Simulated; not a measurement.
## AlP (F-43m): free strain along [100] against strain, fitted and tested on a withheld row

The database entry behind the starting cell differs from later determinations by our own check (0.1 to 0.3 % short, probably kX units), so it need not match the best structure at ambient conditions.

System: AlP (F-43m), 1 Al and 1 P in the cell. From the study “AlP (F-43m): modes against uniaxial strain along [001]”.

Method: DFT PBE, scalar-relativistic, plane waves, PAW; PAW set soft_1. Settings shared by all rows: cutoff 420 eV. Only the zone centre was solved, so an instability at another wavevector cannot show here.

Stress is positive in compression; energies are extrapolated to zero smearing, and E0 is that at rest; the edges not held and the atoms are relaxed in each cell.

Computed values, one withheld:

```
strain (%)  free strain along [100] (%)
        -4                        1.382
        -3                        1.024
        -2                        0.675
        -1                        0.334
         0                        0.000
         1                       -0.320
         2                            ?
         3                       -0.938
         4                       -1.232
```

Q: Fit the rows given and predict the free strain along [100] at strain = 2 %.

**Law.** A free edge answers a strain in proportion at first, so a cubic holds the ratio and its change. In symbols, y = c0 + c1 x + c2 x² + c3 x³, both in %, with free strain along [100] in %.

**Fit.** Least squares on 8 rows gives c0 = 0.0017087, c1 = -0.32737, c2 = 0.0045876 and c3 = 3.8520e-5.

```
strain (%)  computed      fit  computed − fit
        -4     1.382   1.3821         -0.0001
        -3     1.024   1.0241         -0.0001
        -2     0.675   0.6745          0.0005
        -1     0.334   0.3336          0.0004
         0     0.000   0.0017         -0.0017
         1    -0.320  -0.3210          0.0010
         3    -0.938  -0.9381          0.0001
         4    -1.232  -1.2319         -0.0001
```

At zero strain the ratio is −c1 = 0.327, the Poisson ratio for this pair of directions.

**Prediction.** At strain = 2 % the law predicts -0.6344 %. The computed value is -0.634 %, within one unit of its last digit of the prediction. The row lies between fitted rows, so this is an interpolation. The miss is of the size of the rounding of the printed values.

Measured cost of this study's runs, whether or not they are used above (PBE, AlP, 2 atoms, cutoff 420 eV), all on 4 threads of Arm Neoverse V2, shared host:

| run | k-mesh | runs | wall time |
| --- | --- | --- | --- |
| cell relaxation | 8×8×8 | 1 | 1.5 s |
| cell relaxation | 12×12×12 | 9 | 1.5 to 5.5 s each |
| DFPT phonons | 12×12×12 | 9 | 14 to 46 s each |

[Logs are printed without paths, hosts, clocks, repeated set-up lines and the standing remarks that a program may print on its own settings, such as how far it seeks lower states.]

[Hosts, paths, dates, database ids (printed as entryN), source tags and the programs' standing remarks are cut or masked in the printed files.]
